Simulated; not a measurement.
# Optical response of WC (Qusongite)

What colour and refractive index does WC (Qusongite) have at this level of theory?

Method: DFT, PBE, plane-wave PAW, default files, scalar-relativistic, independent-particle optical response without local fields.

## Step 1: The structure

It takes space group P-6m2 (No. 187, hexagonal). Conventional cell: a = 2.907 Å, b = 2.907 Å, c = 2.837 Å, α = 90.00°, β = 90.00°, γ = 120.00°. W has 6 C at 2.20 Å nearest. Nearest to C lie 6 W at 2.20 Å. Farther neighbours are not listed.

## Step 2: Ground state and bands

The self-consistent density comes first; it also tells whether there is a gap, which decides the occupations and the need for a Drude term.

This step: DFT, PBE, plane-wave PAW, default files, scalar-relativistic, ground state.

Contents of input.yaml:

```yaml
crystal:
  lattice:
    - [2.9065, 0.0, 0.0]
    - [-1.45325, 2.5171028361, 0.0]
    - [0.0, 0.0, 2.8366]
  atoms:
    - { symbol: W, position: [0.0, 0.0, 0.0] }
    - { symbol: C, position: [0.6666666667, 0.3333333333, 0.5] }
kpoints:
  mp_grid: { grid: [9, 9, 8] }
  band_path:
    path:
      - [[0.0, 0.0, 0.0], [0.5, 0.0, 0.0], [0.33333333, 0.33333333, 0.0], [0.0, 0.0, 0.0], [0.0, 0.0, 0.5], [0.5, 0.0, 0.5], [0.33333333, 0.33333333, 0.5], [0.0, 0.0, 0.5]]
      - [[0.5, 0.0, 0.5], [0.5, 0.0, 0.0]]
      - [[0.33333333, 0.33333333, 0.0], [0.33333333, 0.33333333, 0.5]]
    npoints: 6
scf:
  occupations: { method: fermi_dirac, width: 0.05 }
  n_extra_bands: 6
hamiltonian:
  xc: pbe
  pseudopotentials: { kind: paw }
output:
  forces: true
  stress: true
  populations: true
  write_bands: true
  write_density: true
  write_potential: true
  elf: true
  volumetric_format: npy
```

The run is started by

```console
$ dft run input.yaml --threads 4 --pin off --max-ram 8192MiB --backend cpu --events-out ev --progress --plain --runs-dir out
```

Numbers of over 12 decimals in the logs are rounded to 6 here.

Output:

```text
scf.n_extra_bands = 6 over 9 filled bands (N_el = 18.0): the run solves 15 bands
Engine: dft, x86_64-unknown-linux-gnu
Pseudopotentials: kind: paw
Pseudopotential: W, paw, valence charge 14, recommended cutoff 420 eV (normal), W.paw
Pseudopotential: C, paw, valence charge 4, recommended cutoff 420 eV (normal), C.paw
Functional definition: PBE
  parameter kappa = 0.804
  parameter beta = 0.066725
  exchange = pbe_x(kappa = kappa, mu = beta*pi^2/3)
  correlation = pbe_c(beta = beta)
Crystal: 2 atoms, lattice volume = 20.752 Å³
Basis set: ecut = 420 eV, 405 PW (Γ), exchange–correlation on 40×40×40 points (8 copies of the dense FFT grid, shifted against one another)
Bands: 15, of which v1, the nominal top of the filled ones, is band 9 counted from 1 (8 counted from 0)
Symmetry: 12 space group operations
Space group: P-6m2 (ITA 187), of the structure as read, at distance tolerance 2.7e-5 Å
k-points: 60 of 648 (time reversal used)
Non-local potential: W, projectors of the file, l = 0: 3, l = 1: 2, l = 2: 2, l = 3: 1
Non-local potential: C, projectors of the file, l = 0: 2, l = 1: 2, l = 2: 1
PAW form: soft (Blöchl's): semilocal exchange-correlation on the pseudo side does not see the compensation charge
PAW one-centre angular grid: W, 590 points (default); XC on 64 Gauss nodes
PAW one-centre angular grid: C, 110 points (default); XC on 64 Gauss nodes
Initial density: superposition of atomic densities (neutral atoms: chi_scale 0, normalization atom), corrected by the library's trained network
Initial wavefunctions: pseudopotential atomic-orbital guess
Functional: x = pbe(κ = 0.804, μ = 0.219515), c = pbe(β = 0.066725)
SCF iter   1: F=—  HF=-10636.052088 eV  |F-HF|=—  |Δ(HF+E_count)|=         —  Δρ=7.07e-3  dr2=2.52e-3  ethr=1.77e-3  ⟨swp⟩=5.7  Hψ=4696  notcnv=0  defer=22
preconditioner: auto → none  [metal: Δε(μ)=0.103 eV  Ē_g=12.556 eV  σ=0.050 eV  W_gap=0.44  n_scr=8 (ndim 8)  ℏωp=25.8 eV  f_vac=0.000  D(μ)=0.44/eV (n_scr^D=0)  sad-step TF]
SCF iter   2: F=—  HF=-10636.054304 eV  |F-HF|=—  |Δ(HF+E_count)|=   2.22e-3  Δρ=4.10e-3  dr2=9.15e-4  ethr=1.40e-5  ⟨swp⟩=1.6  Hψ=1485  notcnv=0  defer=25
SCF iter   3: F=—  HF=-10636.055345 eV  |F-HF|=—  |Δ(HF+E_count)|=   1.04e-3  Δρ=2.54e-4  dr2=7.35e-6  ethr=5.08e-6  ⟨swp⟩=2.2  Hψ=1165  notcnv=0  defer=25
SCF iter   4: F=—  HF=-10636.055341 eV  |F-HF|=—  |Δ(HF+E_count)|=   3.72e-6  Δρ=6.91e-5  dr2=5.82e-7  ethr=4.09e-8  ⟨swp⟩=2.0  Hψ=1293  notcnv=0  defer=25
iter 5 did not close the SCF: its close was put off for the readings that it lacked (scf_convergence_deferred on its scf_iter line)
SCF iter   5: F=-10636.055341 eV  HF=-10636.055341 eV  |F-HF|=5.48e-10  |Δ(HF+E_count)|=   1.91e-7  Δρ=1.26e-5  dr2=1.92e-8  ethr=3.23e-9  ⟨swp⟩=2.0  Hψ=992  notcnv=0  defer=25
SCF iter   6: F=-10636.055341 eV  HF=-10636.055341 eV  |F-HF|=8.29e-10  |Δ(HF+E_count)|=   8.28e-9  Δρ=3.72e-6  dr2=1.57e-9  ethr=1.07e-10  ⟨swp⟩=9.6  Hψ=5417  notcnv=0
SCF 1 converged in 6 iterations: F = -10636.055341 eV  dr2 = 1.57e-9
  greatest PAW one-centre occupation: 1.000 electrons in one spin orbital (limit 2), on the W atom at site 0 (counted from 0), in its partial waves of l = 0
NSCF: frozen V_eff on 57 k-points
SCF converged after 6 iterations
Free energy (F): -10636.055341 eV
Harris-Foulkes:  -10636.055341 eV  (|F-HF|=8.29e-10)
Internal energy: -10636.051826 eV  (E = F + TS)
E sigma→0 (E₀):  -10636.053584 eV
Entropy (-TS):   -0.003515 eV (-1.758 meV/atom)
Fermi energy:    20.579950 eV
--- Per-component energies (eV) ---
  E_band       = -58.421877
  E_kinetic    = 542.038356
  E_local      = -664.717508  (includes V_loc(G=0)·N_el)
  E_nonlocal   = 25.466242
  E_hartree    = 235.170582
  E_xc         = -316.593514
  E_vxc        = -300.495368  (∫ρ·V_xc dr)
  E_paw        = -8661.156279  (= ΣΔE_a)
  E_vpaw       = -131.053733  (= ΣTr[D̂ρ^β])
  E_aug_tail   = -0.000062  (compensation charges beyond the density's cutoff)
  E_ewald      = -1796.259643
  E_smearing   = -0.003515  (= −TS)
  E_closure    = 0.000000  (closes the sum)
  Σ components = -10636.055341   (vs F -10636.055341, Δ=0.00e0)
--- Forces (eV/Å), atoms counted from 1 ---
  atom   1  W      0.00000000     0.00000000     0.00000000
  atom   2  C      0.00000000    -0.00000000     0.00000000
  max |Σ_I F_I| component: 3.24e-16 eV/Å
--- Stress (GPa, compression-positive) ---
        5.926057       0.000000      -0.000000
        0.000000       5.926057      -0.000000
       -0.000000      -0.000000       5.123827
  P = ⅓ Tr σ = 5.6586 GPa (56.586 kbar)
--- Band table (eV; the first three rows and the last of 60) ---
  k-point 0: bands = [... 5 lower, 16.2732, 17.2478, 17.2478, 20.6624, 23.8208, 23.8208, 26.1946, 26.1946, ... 2 higher]
  k-point 1: bands = [... 5 lower, 16.0422, 17.4186, 17.4186, 20.6806, 22.7339, 22.7339, 26.7239, 26.7239, ... 2 higher]
  k-point 2: bands = [... 5 lower, 14.9621, 17.8718, 17.8718, 21.2218, 21.2218, 21.5258, 26.5327, 26.5327, ... 2 higher]
  k-point 59: bands = [... 5 lower, 13.3665, 15.1880, 18.9647, 19.9446, 24.9920, 26.9657, 28.1846, 29.7326, ... 2 higher]
--- Löwdin populations: 2 sites ---
  site symbol       q [e]
     0      W     13.1942
     1      C      4.7235
  spilling = 0.004573 (of n_electrons = 18.000000)
```

It took 0.53 s on 4 threads of Intel Xeon 6975P-C (Granite Rapids), shared host; peak memory 0.46 GiB; 1.6 s of CPU time.

Reading the cycles: dr2 is the Hartree energy of the density residual (eV), the measure of convergence; HF is the Harris–Foulkes estimate of the energy, which meets the free energy F at convergence.

This step gave:

- free energy: -10636.0553 eV
- Fermi energy: 20.58 eV
- electrons: 18
- symmetry operations: 12
- pressure: 5.659 GPa
- volume: 20.75 Å³
- gap on the path: 0 eV

There are states at the Fermi level within the smearing, so the occupations stay smeared and the carriers get a Drude term. The cell is left with a pressure of 5.7 GPa, as it stands unrelaxed at this level.

The electronic bands at the labelled points (eV, zero at the Fermi level; # counts the bands kept):

```
    point     #2     #3     #4     #5     #6    #7    #8    #9
        Γ  -4.31  -3.33  -3.33   0.08   3.24  3.24  5.62  5.62
  halfway  -5.51  -3.23  -2.32  -1.99   2.77  3.69  4.86  5.89
        M  -7.03  -3.62  -3.56  -0.47   2.35  4.55  4.88  6.86
  halfway  -6.85  -3.89  -3.53  -0.18   1.34  3.22  4.31  8.19
        K  -6.56  -4.55  -3.45   0.62   0.98  2.06  3.23  9.19
  halfway  -5.79  -3.07  -2.61  -1.87   2.28  3.25  4.92  6.69
        Γ  -4.31  -3.33  -3.33   0.08   3.24  3.24  5.62  5.62
  halfway  -5.62  -2.71  -2.71   0.64   0.64  0.95  5.95  5.95
        A  -8.63  -2.02  -2.02  -0.57  -0.57  3.66  4.53  4.53
  halfway  -7.04  -3.39  -3.12  -1.76   1.39  4.84  5.04  7.01
        L  -6.45  -4.32  -4.19   0.30   4.45  5.31  6.64  9.18
  halfway  -6.31  -5.91  -2.31  -0.40   4.91  5.98  6.40  9.71
        H  -7.21  -5.39  -1.61  -0.64   4.41  6.39  7.61  9.15
  halfway  -6.60  -4.58  -2.38  -2.02   2.26  4.99  5.09  7.72
        A  -8.63  -2.02  -2.02  -0.57  -0.57  3.66  4.53  4.53
jump to L  -6.45  -4.32  -4.19   0.30   4.45  5.31  6.64  9.18
  halfway  -7.20  -4.08  -2.97  -0.94   3.75  4.03  6.49  6.58
        M  -7.03  -3.62  -3.56  -0.47   2.35  4.55  4.88  6.86
jump to K  -6.56  -4.55  -3.45   0.62   0.98  2.06  3.23  9.19
  halfway  -6.04  -4.71  -4.41  -0.78   2.99  5.36  5.53  8.03
        H  -7.21  -5.39  -1.61  -0.64   4.41  6.39  7.61  9.15
```

The electronic bands as a text plot (rows in eV, shown from -8.0 to 8.0 only):

```
    7.7 |        *    *       *             *   *     *       ***
    7.0 | *   ***      ** *  *       *     *         **  **   *
    6.3 |*   *             ***         ********  **    **     ***
    5.7 |** *            **** **    * *   *    *        *    *
    5.0 | ***  ***    *****     *  * ******* ****  * *   **
    4.3 |  * ****    *   *       ****   **  *  * ******** * *  **
    3.7 | * **   ***      *      ***   *           ** ***  ** *
    3.0 |****     * *  *****    *     *                  *   *
    2.3 |    ****  ******   *  *                *         ***
    1.7 |        *    *      *       *
    1.0 |         ****        *                  **
    0.3 |*        * **     ****     *   **           *
   -0.3 | *    ***        *    *****   *  ***      ** *   ***   *
   -1.0 |    **       *            *  *      **    *   * *   ***
   -1.7 |  **          ***          **     ***** **     *       *
   -2.3 |   *          ***     ******     *    ******   *      *
   -3.0 |*****        *** *****     **           **    * *    *
   -3.7 | **  *********  **          **  *            *   **
   -4.3 |**       ****    ***          **       *    * ***  **
   -5.0 |  *             *   *           *                 * ***
   -5.7 |   *          **     *           ******            *   *
   -6.3 |    *     ****               *****     *    *     * **
   -7.0 |     *****            *     *     ****       *****    **
   -7.7 |                       *   *            **
         Γ     M   K       Γ     A      L   H      A|L   M|K    H
```

ELF in the ac plane at fractional y = 0.000, with atoms of W within 0.2 Å of it. It is the smooth field of the valence electrons, not physical close to the nuclei.

Values, 15 rows by 15 columns:
```
0.11 0.30 0.63 0.72 0.52 0.26 0.23 0.33 0.33 0.23 0.26 0.53 0.72 0.63 0.30
0.55 0.63 0.71 0.65 0.39 0.21 0.25 0.35 0.35 0.25 0.21 0.39 0.65 0.71 0.63
0.75 0.73 0.66 0.46 0.24 0.20 0.31 0.42 0.42 0.31 0.20 0.24 0.46 0.66 0.73
0.60 0.56 0.41 0.25 0.19 0.28 0.43 0.51 0.51 0.43 0.28 0.19 0.25 0.41 0.56
0.31 0.27 0.21 0.20 0.28 0.43 0.55 0.60 0.60 0.55 0.43 0.28 0.20 0.21 0.27
0.22 0.22 0.24 0.31 0.44 0.56 0.62 0.64 0.64 0.62 0.56 0.43 0.31 0.24 0.22
0.30 0.31 0.34 0.42 0.53 0.61 0.65 0.65 0.65 0.65 0.61 0.53 0.42 0.34 0.31
0.30 0.31 0.34 0.42 0.53 0.61 0.65 0.65 0.65 0.65 0.61 0.53 0.42 0.34 0.31
0.22 0.22 0.24 0.31 0.44 0.56 0.62 0.64 0.64 0.62 0.56 0.43 0.31 0.24 0.22
0.31 0.27 0.21 0.20 0.28 0.43 0.55 0.60 0.60 0.55 0.43 0.28 0.20 0.21 0.27
0.60 0.56 0.41 0.25 0.19 0.28 0.43 0.51 0.51 0.43 0.28 0.19 0.25 0.41 0.56
0.75 0.73 0.66 0.46 0.24 0.20 0.31 0.42 0.42 0.31 0.20 0.24 0.46 0.66 0.73
0.55 0.63 0.71 0.65 0.39 0.21 0.25 0.35 0.35 0.25 0.21 0.39 0.65 0.71 0.63
0.11 0.30 0.63 0.72 0.52 0.26 0.23 0.33 0.33 0.23 0.26 0.53 0.72 0.63 0.30
0.00 0.13 0.55 0.73 0.57 0.28 0.23 0.33 0.33 0.23 0.28 0.57 0.73 0.56 0.13
```
Atoms in or near the plane, at fractional coordinates: W at (0.00, 0.00).

Electrostatic potential energy in the ac plane at fractional y = 0.000, with atoms of W within 0.2 Å of it. With pseudopotentials it is smooth inside the atoms' cores, unlike the true potential.

Ten even steps from '0' (-51 eV) to '9' (20 eV):
```
001257999975210
012368999986321
223578999987532
456789999998765
778899999999887
999999999999999
999999999999999
999999999999999
999999999999999
778899999999887
456789999998765
223578999987532
012368999986321
001257999975210
000257999975200
```
Atoms in or near the plane, at fractional coordinates: W at (0.00, 0.00).

[end of part 1 of 2]

[Logs are printed without paths, hosts, clocks, repeated set-up lines and the standing remarks that a program may print on its own settings, such as how far it seeks lower states.]

[Hosts, paths, dates, database ids (printed as entryN), source tags and the programs' standing remarks are cut or masked in the printed files.]
